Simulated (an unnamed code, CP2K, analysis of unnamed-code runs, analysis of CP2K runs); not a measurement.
# V_K in KCl (Fm-3m): levels and formation energies (CP2K)

Question: at which Fermi levels does V_K in KCl (Fm-3m) change its charge? Model: a cell of 64 host atoms with 1 K taken out.

Method: CP2K Gaussian and plane waves DFT, PBEsol, SR-DZVP basis, GTH potentials; charged supercells in a uniform background, point-charge correction with alignment at far sites; energies and band edges count from a defect-free reference that was run again at each level, in CP2K 2026.2.

**1. The structure**

The cell holds 63 atoms: 31 K and 32 Cl. Cell: a = 12.486 Å, b = 12.486 Å, c = 12.486 Å, α = 90.0°, β = 90.0°, γ = 90.0°. It derives from KCl (space group Fm-3m). Nearest the centre at fractional (0.502, 0.501, 0.500): Cl62 at 3.14 Å, Cl60 at 3.14 Å, Cl61 at 3.14 Å, Cl46 at 3.14 Å, Cl53 at 3.14 Å, Cl31 at 3.14 Å, K58 at 4.43 Å, K34 at 4.43 Å.

Screening for the image-charge correction: ε∞ = 2.38, ε0 = 5.25, computed on the host (DFPT, PBEsol (unnamed code)).

The cell's shortest repeat is 12.5 Å.

The lattice is that of a plane-wave relaxation and is not relaxed at this level, so the cell is under some stress. The defect cells started from host positions that belonged to a slightly different cell and were relaxed from there (far atoms can keep part of that offset, which is not corrected); the defect-free reference was therefore run again, with its atoms relaxed in this cell from the symmetric sites after random displacements of about 0.02 Å, and all energies, band edges, site potentials and the largest displacements by state count from it. The distances above are those of the first positions.

**2. Band edges**

Levels are counted from the valence top, which comes from the defect-free supercell, zone centre alone; the energy of the host comes from the defect-free supercell at the defects' own k-points, so that the host's part of the sampling error cancels.

The reference run again (same program, basis, grids and k-point as the defect cells; input and log not shown here) gives a total energy of -37666.818 eV, 0.100 eV below the mismatched cell, a highest filled level at 0.010 eV and a lowest empty one at 5.092 eV on its own zero.

The gap at this level is 5.08 eV.

**3. Relaxing each charge state**

Each state starts from the atoms near the defect displaced at random, so that no symmetry of the ideal site is imposed. An odd electron count needs spin polarisation, and the total moment is held fixed to keep the state apart from its neighbours in spin. Charge −1 is shown in full.

Input file defect.inp:

```
&GLOBAL
  PROJECT defect
  RUN_TYPE GEO_OPT
  PRINT_LEVEL LOW
&END GLOBAL
&FORCE_EVAL
  METHOD QS
  &DFT
    BASIS_SET_FILE_NAME BASIS_MOLOPT
    POTENTIAL_FILE_NAME GTH_POTENTIALS
    CHARGE -1
    &MGRID
      CUTOFF 500
      REL_CUTOFF 45
      NGRIDS 5
    &END MGRID
    &QS
      METHOD GPW
      EPS_DEFAULT 1.0E-10
      EXTRAPOLATION USE_PREV_P
    &END QS
    &SCF
      SCF_GUESS ATOMIC
      EPS_SCF 1.0E-5
      MAX_SCF 150
      ADDED_MOS 16
      CHOLESKY OFF
      EPS_EIGVAL 1.0E-7
      &DIAGONALIZATION ON
        ALGORITHM STANDARD
      &END DIAGONALIZATION
      &MIXING ON
        METHOD BROYDEN_MIXING
        ALPHA 0.4
        BETA 1.5
        NBUFFER 8
      &END MIXING
      &SMEAR ON
        METHOD FERMI_DIRAC
        ELECTRONIC_TEMPERATURE [K] 116.045
      &END SMEAR
    &END SCF
    &XC
      &XC_FUNCTIONAL
        &GGA_X_PBE_SOL
        &END GGA_X_PBE_SOL
        &GGA_C_PBE_SOL
        &END GGA_C_PBE_SOL
      &END XC_FUNCTIONAL
    &END XC
    &PRINT
      &KPOINTS ON
      &END KPOINTS
      &MULLIKEN ON
        &EACH
          QS_SCF 0
          GEO_OPT 0
          CELL_OPT 0
          MD 0
        &END EACH
        ADD_LAST NUMERIC
      &END MULLIKEN
      &MO ON
        ENERGIES T
        OCCUPATION_NUMBERS T
        &EACH
          QS_SCF 0
          GEO_OPT 0
          CELL_OPT 0
          MD 0
        &END EACH
        ADD_LAST NUMERIC
      &END MO
      &E_DENSITY_CUBE ON
        STRIDE 2 2 2
        &EACH
          QS_SCF 0
          GEO_OPT 0
          CELL_OPT 0
          MD 0
        &END EACH
        ADD_LAST NUMERIC
      &END E_DENSITY_CUBE
      &V_HARTREE_CUBE ON
        STRIDE 2 2 2
        &EACH
          QS_SCF 0
          GEO_OPT 0
          CELL_OPT 0
          MD 0
        &END EACH
        ADD_LAST NUMERIC
      &END V_HARTREE_CUBE
    &END PRINT
  &END DFT
  &SUBSYS
    &CELL
      A 12.4862303789 0.0000000000 -0.0000000000
      B 0.0000000000 12.4862303789 -0.0000000000
      C 0.0000000000 0.0000000000 12.4862303789
      PERIODIC XYZ
    &END CELL
    &COORD
      K   -0.0325181235 -0.0205307485 -0.0161843579
      K   -0.0222121235 3.1168712515 3.1193246421
      K   3.1131728765 -0.0277187485 3.1128126421
      K   3.1114878765 3.1049232515 -0.0292173579
      Cl  -0.0290091235 -0.0253117485 3.1229816421
      Cl  -0.0288171235 3.1175722515 -0.0260033579
      Cl  3.1090188765 -0.0386267485 -0.0279423579
      Cl  3.1166598765 3.1112602515 3.1157366421
      K   -0.0222771235 -0.0245447485 6.2619566421
      K   -0.0423431235 3.1067252515 9.3994626421
      K   3.0980968765 -0.0413677485 9.3947116421
      K   3.0430963905 3.1263619776 6.2774764329
      Cl  -0.0437651235 -0.0329647485 9.4053076421
      Cl  -0.0197261235 3.1166712515 6.2585906421
      Cl  3.1175918765 -0.0377937485 6.2548826421
      Cl  3.0966368765 3.0998622515 9.3959406421
      K   -0.0255491235 6.2608872515 -0.0350983579
      K   -0.0289201235 9.3952582515 3.1237396421
      K   3.1767579954 6.2028347141 3.0743047384
      K   3.1101698765 9.3835272515 -0.0235673579
      Cl  -0.0181541235 6.2581702515 3.1050336421
      Cl  -0.0325521235 9.4030962515 -0.0199133579
      Cl  3.1157518765 6.2461642515 -0.0432563579
      Cl  3.1119478765 9.3921762515 3.1170416421
      K   -0.0200131235 6.2592342515 6.2463736421
      K   -0.0360531235 9.3886602515 9.4014946421
      K   3.1496895741 6.1929189149 9.4245073182
      K   3.0859836272 9.3870900415 6.1814275436
      Cl  -0.0347121235 6.2502182515 9.3901356421
      Cl  -0.0258231235 9.4002782515 6.2626206421
      Cl  3.0772191528 6.1852200292 6.2092936611
      Cl  3.1064208765 9.3850112515 9.3993586421
      K   6.2485738765 -0.0319257485 -0.0223613579
      K   6.2919506458 3.0997306202 3.1821526549
      K   9.3925548765 -0.0283087485 3.1227066421
      K   9.3933688765 3.1183992515 -0.0322323579
      Cl  6.2552858765 -0.0235107485 3.1157216421
      Cl  6.2503848765 3.1103722515 -0.0280103579
      Cl  9.3930668765 -0.0224617485 -0.0174643579
      Cl  9.3964048765 3.1126202515 3.1089686421
      K   6.2591278765 -0.0298737485 6.2568116421
      K   6.2245948555 3.1641878955 9.3412949883
      K   9.3794618765 -0.0305537485 9.4065336421
      K   9.4469950470 3.0636499262 6.2134328002
      Cl  6.2371738765 -0.0334407485 9.3987196421
      Cl  6.2573608462 3.1442693090 6.3275209294
      Cl  9.3970208765 -0.0218797485 6.2648056421
      Cl  9.3787718765 3.1092362515 9.3923176421
      K   6.2553478765 6.2494472515 -0.0458173579
      K   6.3263378370 9.4214960547 3.0918717195
      K   9.3540900106 6.1895904934 3.1042001904
      K   9.3912348765 9.4005542515 -0.0291273579
      Cl  6.2594736513 6.1843745554 3.0696473125
      Cl  6.2489758765 9.3907292515 -0.0321293579
      Cl  9.3985868765 6.2605432515 -0.0433953579
      Cl  9.3949668765 9.3930492515 3.1129756421
      K   6.1820190248 9.3766786363 9.4359236621
      K   9.3313451369 6.3055053280 9.3556983772
      K   9.4561284590 9.3441445172 6.2475191800
      Cl  6.2710665383 6.3033455372 9.3223367941
      Cl  6.3119448022 9.3772122692 6.1944635598
      Cl  9.4486879167 6.2044597863 6.2084553376
      Cl  9.3888038765 9.3944742515 9.3975476421
    &END COORD
    &KIND K
      BASIS_SET DZVP-MOLOPT-SR-GTH-q9
      POTENTIAL GTH-PBE-q9
    &END KIND
    &KIND Cl
      BASIS_SET DZVP-MOLOPT-SR-GTH-q7
      POTENTIAL GTH-PBE-q7
    &END KIND
    &PRINT
      &ATOMIC_COORDINATES ON
      &END ATOMIC_COORDINATES
      &CELL ON
      &END CELL
    &END PRINT
  &END SUBSYS
  &PRINT
    &FORCES ON
    &END FORCES
  &END PRINT
&END FORCE_EVAL
&MOTION
  &GEO_OPT
    OPTIMIZER BFGS
    MAX_ITER 80
    MAX_FORCE [eV*angstrom^-1] 0.03
    RMS_FORCE [eV*angstrom^-1] 0.03
    MAX_DR 5.0E-2
    RMS_DR 3.0E-2
  &END GEO_OPT
  &PRINT
    &TRAJECTORY ON
    &END TRAJECTORY
    &CELL ON
    &END CELL
    &FORCES ON
    &END FORCES
    &RESTART OFF
    &END RESTART
    &RESTART_HISTORY OFF
    &END RESTART_HISTORY
  &END PRINT
&END MOTION
```

Command:

```bash
$ OMP_NUM_THREADS=1 cp2k.psmp -i defect.inp -o defect.out
```

Numbers of over 12 decimals in the logs are rounded to 6 here.

Log:

```text
CP2K| version string:                                       CP2K version 2026.2
 CP2K| Input file name                                                defect.inp

[...]
GLOBAL| Basis set file name                                        BASIS_MOLOPT
 GLOBAL| Potential file name                                      GTH_POTENTIALS
[...]
GLOBAL| Project name                                                     defect
 GLOBAL| Run type                                                        GEO_OPT
[...]
GLOBAL| Total number of message passing processes                             1
 GLOBAL| Number of threads for this process                                    1
[...]
CELL| Volume [angstrom^3]:                                          1946.677598
 CELL| Vector a [angstrom]:      12.486     0.000     0.000   |a| =    12.486230
 CELL| Vector b [angstrom]:       0.000    12.486     0.000   |b| =    12.486230
 CELL| Vector c [angstrom]:       0.000     0.000    12.486   |c| =    12.486230
 CELL| Angle (b,c), alpha [degree]:                                    90.000000
 CELL| Angle (a,c), beta  [degree]:                                    90.000000
 CELL| Angle (a,b), gamma [degree]:                                    90.000000
 CELL| Numerically orthorhombic:                                             YES
 CELL| Periodicity                                                           XYZ

[...]
TOTAL NUMBERS AND MAXIMUM NUMBERS

  Total number of            - Atomic kinds:                                   2
                             - Atoms:                                         63
[...]
Electronic entropic energy:                                  -0.000000
  Fermi energy:                                                 0.170330

  Total energy:                                             -1355.847919
  Total energy (extrapolated to T->0):                      -1355.847919

 MO| EIGENVALUES AND OCCUPATION NUMBERS
 MO|
 MO|  Index      Eigenvalue [a.u.]        Eigenvalue [eV]             Occupation
 [... lower levels ...]
 MO|    243              -0.006257              -0.170262               2.000000
 MO|    244              -0.006247              -0.169990               2.000000
 MO|    245              -0.005938              -0.161586               2.000000
[...]
MO|    267               0.272829               7.424048               0.000000
 MO|    268               0.272998               7.428664               0.000000
 MO| Sum:                                                             504.000000
 MO| E(Fermi):            0.170330 a.u.          4.634911 eV
 MO| Band gap:            0.179241 a.u.          4.877388 eV

 The electron density is written in Cube    file format to the file:

 defect-ELECTRON_DENSITY-1_4.cube

 !-----------------------------------------------------------------------------!
                     Mulliken Population Analysis

 #  Atom  Element  Kind  Atomic population                           Net charge
       1     K        1          8.476431                              0.523569
       2     K        1          8.469814                              0.530186
       3     K        1          8.470155                              0.529845
[...]
62     Cl       2          7.538647                             -0.538647
      63     Cl       2          7.550246                             -0.550246
 # Total charge                            504.000000                 -1.000000

 !-----------------------------------------------------------------------------!

 ENERGY| Total FORCE_EVAL ( QS ) energy [hartree]          -1355.847919
```

Run time: 11 min. Hardware: 1 thread of Arm Neoverse V2, shared host; peak memory 3.8 GiB.

The steps and moves of this run count from the displaced start.

The steps of the relaxation:

| step | energy less that of the first step (eV) |
| --- | --- |
| 0 | 0.0000 |
| 1 | -0.2817 |
| 2 | -0.5361 |
| 3 | -0.5463 |
| 4 | -0.5611 |

The atoms that moved most (Å):

| atom | dx | dy | dz | length |
| --- | --- | --- | --- | --- |
| Cl46 | -0.013 | -0.187 | -0.071 | 0.200 |
| Cl60 | -0.035 | -0.047 | 0.171 | 0.180 |
| K44 | -0.136 | 0.100 | 0.030 | 0.172 |
| K50 | -0.068 | -0.130 | 0.080 | 0.167 |
| K57 | 0.050 | -0.059 | -0.145 | 0.165 |
| K28 | 0.117 | -0.102 | 0.051 | 0.163 |
| Cl61 | -0.056 | 0.138 | 0.039 | 0.154 |
| K59 | -0.139 | -0.060 | -0.006 | 0.152 |

The atoms nearest to the centre after the run:

| atom | distance (Å) |
| --- | --- |
| Cl60 | 3.253 |
| Cl61 | 3.262 |
| Cl62 | 3.270 |
| Cl31 | 3.293 |
| Cl46 | 3.296 |
| Cl53 | 3.304 |
| K58 | 4.292 |
| K59 | 4.302 |
| K28 | 4.308 |
| K50 | 4.318 |
| K57 | 4.324 |
| K34 | 4.327 |
| K51 | 4.329 |
| K42 | 4.334 |
| K44 | 4.339 |
| K27 | 4.340 |

Energies on the run's own zero. States near gap, by row:

| spin | k | band | energy (eV) | filled by count |
| --- | --- | --- | --- | --- |
| both | 0 | 248 | -0.0816 | 1 |
| both | 0 | 249 | -0.0785 | 1 |
| both | 0 | 250 | 0.073 | 1 |
| both | 0 | 251 | 0.0753 | 1 |
| both | 0 | 252 | 0.0764 | 1 |
| both | 0 | 253 | 4.954 | 0 |
| both | 0 | 254 | 6.362 | 0 |
| both | 0 | 255 | 6.363 | 0 |
| both | 0 | 256 | 6.363 | 0 |

The states that were run, at the zone centre alone, on 1 thread of Arm Neoverse V2, shared host:

| charge | moment (μB) | outcome | structures computed | largest displacement of a host atom from its site (Å) | lowest empty less highest filled level (eV) | time |
| --- | --- | --- | --- | --- | --- | --- |
| −1 | 0 | converged | 5 | 0.20 | 4.88 | 11 min |
| +1 | 0 | converged | 6 | 0.17 | 0.00 | 19 min |
| 0 | 1 | not converged | - | - | - | 43 min |
| +1 | 2 | not converged | - | - | - | 43 min |

At charge +1 (moment 0 μB) filled and empty levels, counted over both spins and all k-points, touch or overlap: the last carrier shares a level or a band, or the held moment keeps an electron of one spin above an empty level of the other.

Against the host's sites the lattice moves most at charge −1 (0.20 Å); the smallest move among the states is 0.17 Å.

**4. Corrections and levels**

A charged cell interacts with its images and the background. The point-charge term, screened by the static dielectric constant, takes that out, and the potential far from the defect is aligned with the host's. Chemical potentials: Cl (Cl2 molecule) and K (bcc), run alike.

By state, in eV; the first energy still holds the atoms taken out or put in:

| charge | moment (μB) | energy over the host, electrons at the valence top | point-charge term | potential shift at far sites | its spread | correction |
| --- | --- | --- | --- | --- | --- | --- |
| −1 | 0 | 772.306 | 0.312 | -0.098 | 0.034 | 0.409 |
| +1 | 0 | 772.523 | 0.312 | -0.299 | 0.035 | 0.013 |

Potentials at atomic sites for charge −1, some of the atoms; distances and the model charge refer to the site on which the defect was built:

| atom | distance from that site (Å) | potential less the host's (eV) | point-charge model (eV) |
| --- | --- | --- | --- |
| Cl60 | 3.253 | 0.178 | 0.254 |
| K58 | 4.292 | -0.127 | 0.068 |
| K51 | 4.329 | -0.129 | 0.063 |
| Cl63 | 5.408 | -0.233 | -0.044 |
| Cl8 | 5.447 | -0.234 | -0.047 |
| Cl29 | 6.963 | -0.137 | -0.078 |
| Cl21 | 6.982 | -0.136 | -0.079 |
| K26 | 7.611 | -0.250 | -0.116 |
| K2 | 7.626 | -0.252 | -0.116 |
| K17 | 8.813 | -0.192 | -0.128 |
| Cl6 | 9.350 | -0.260 | -0.153 |

Over the charge states the far sites scatter by a standard deviation of up to 0.04 eV about the model once its mean shift is taken off, which is the uncertainty of the alignment.

Limit set by the element alone; other compounds of these elements are not counted. Chemical potentials from the elements' reference states: Cl 0.00 eV, K -4.10 eV. Formation energies (Cl-rich), with the Fermi level at the valence top and at the conduction bottom (gap 5.08 eV):

| charge | at valence top (eV) | at conduction bottom (eV) | correction included (eV) |
| --- | --- | --- | --- |
| +1 | 1.45 | 6.53 | 0.01 |
| −1 | 1.63 | -3.45 | 0.41 |

```
Fermi level (eV)  lowest formation energy (eV)
            0.00                          1.45
            0.46                          1.17
            0.92                          0.70
            1.38                          0.24
            1.85                         -0.22
            2.31                         -0.68
            2.77                         -1.15
            3.24                         -1.61
            3.70                         -2.07
            4.16                         -2.53
            4.62                         -2.99
            5.08                         -3.45
```

Limit set by the element alone; other compounds of these elements are not counted. Chemical potentials from the elements' reference states: K 0.00 eV, Cl -4.10 eV. Formation energies (K-rich), with the Fermi level at the valence top and at the conduction bottom (gap 5.08 eV):

| charge | at valence top (eV) | at conduction bottom (eV) | correction included (eV) |
| --- | --- | --- | --- |
| +1 | 5.55 | 10.63 | 0.01 |
| −1 | 5.73 | 0.65 | 0.41 |

(Fermi level (eV), lowest formation energy (eV)): (0.00, 5.55), (0.46, 5.27), (0.92, 4.81), (1.38, 4.34), (1.85, 3.88), (2.31, 3.42), (2.77, 2.96), (3.24, 2.49), (3.70, 2.03), (4.16, 1.57), (4.62, 1.11), (5.08, 0.65)

So at this level: (+1/−1) at 0.09 eV (-0.11 without the correction), in a gap of 5.08 eV. Before or after the correction (+1/−1) lies near a band edge or past it: the carrier may then sit in a band, where the correction doesn't apply, so this need not be the level of a bound state. Charge 0 was not obtained, so a level that spans it is only the mean of those that it hides. At the zone centre alone a defect band is sampled at one point, which in cells of this size can move these levels by tenths of an eV or more.

Charge transition levels, in eV, zero at the valence-band top of the host:

|  | conduction bottom | valence top |
| --- | --- | --- |
| V_K | 5.08 | 0.00 |

|  | level | energy (eV) |
| --- | --- | --- |
| V_K | (+1/−1) | 0.09 |

**5. Results**

| Property | Result |
| --- | --- |
| gap of the host (CP2K, PBEsol) | 5.08 eV |
| level (plus 1/minus 1), CP2K, PBEsol, SR-DZVP, without orbitals at the vacancy, Γ | 0.09 eV above the valence top, near a band edge before or after the correction |

What this shows: At the level trusted most (CP2K, PBEsol, SR-DZVP, without orbitals at the vacancy, Γ) the charge changes at 0.09 eV (+1/−1) above the valence top, in a gap of 5.08 eV. Without the point-charge correction (+1/−1) would lie near a band edge or past it, so the depth rests on a correction that holds for a bound carrier alone. Charge 0 was not obtained at that level, so a level that spans it is only the mean of the two that it hides, and no sign that this charge is unstable. (+1/−1) lies within 0.15 eV of a band edge, so whether the charge beyond is stable at all is within the error of the correction. Of the charges placed (−1 and +1), the lowest changes at 0.09 eV (+1/−1) above the valence top, in a gap of 5.08 eV. (+1/−1) reaches a band edge before or after the correction; the carrier may then sit in a band, where the point-charge correction doesn't apply and the value depends on how these k-points fill the band, which is not corrected here. Runs with plane-wave PAW DFT, PBEsol were made too; they are left aside, since no levels on a mended reference were formed for them. Run too, but set aside: CP2K, HSE06, UZH-DZVP, ADMM, without orbitals at the vacancy, Γ (with potassium this set-up gives total energies about 60 eV a K atom above the first level, unlike all other elements run alike, and the cause was not found). CP2K warns that the screened exchange reaches further than half the cell and that total energies may suffer; neither this nor the small auxiliary basis was tested against a larger cell or plane waves, so the hybrid's gap and levels are rough. Not obtained: charge 0 with moment 1 μB (not converged) and charge +1 with moment 2 μB (not converged). The formation energy turns negative for some Fermi levels (Cl-rich), which would push the Fermi level away from there. Only the charges −1 and +1 were placed; others may be stable too. At charge +1 the vacancy holds an even number of holes and only the unpolarised state was obtained; holes with parallel spins can lie lower, which would move the levels next to it. Limits: sampling at the zone centre alone can move energies of charged and open-shell states by tenths of an eV or more in cells of this size; PBEsol makes the gap too small and tends to spread out bound carriers; where a gas molecule sets a chemical potential or the host's formation energy, its binding is uncorrected.

[Logs are printed without paths, hosts, clocks, repeated set-up lines and the standing remarks that a program may print on its own settings, such as how far it seeks lower states.]

[Hosts, paths, dates, database ids (printed as entryN), source tags and the programs' standing remarks are cut or masked in the printed files.]

[For some hosts the program warned that the k-mesh of the response run may be too coarse for force constants and the static dielectric constant; such warnings are not shown here.]

[Charge tables in the logs are Mulliken or Hirshfeld populations, whose sizes and signs can differ; where basis functions stand at a vacancy, SIESTA counts their charge against the missing atom's valence.]

[In relaxation paths of CP2K, step 0 can be the structure after the first move, since the trajectory file begins there, and the last row can be the final structure solved once more.]
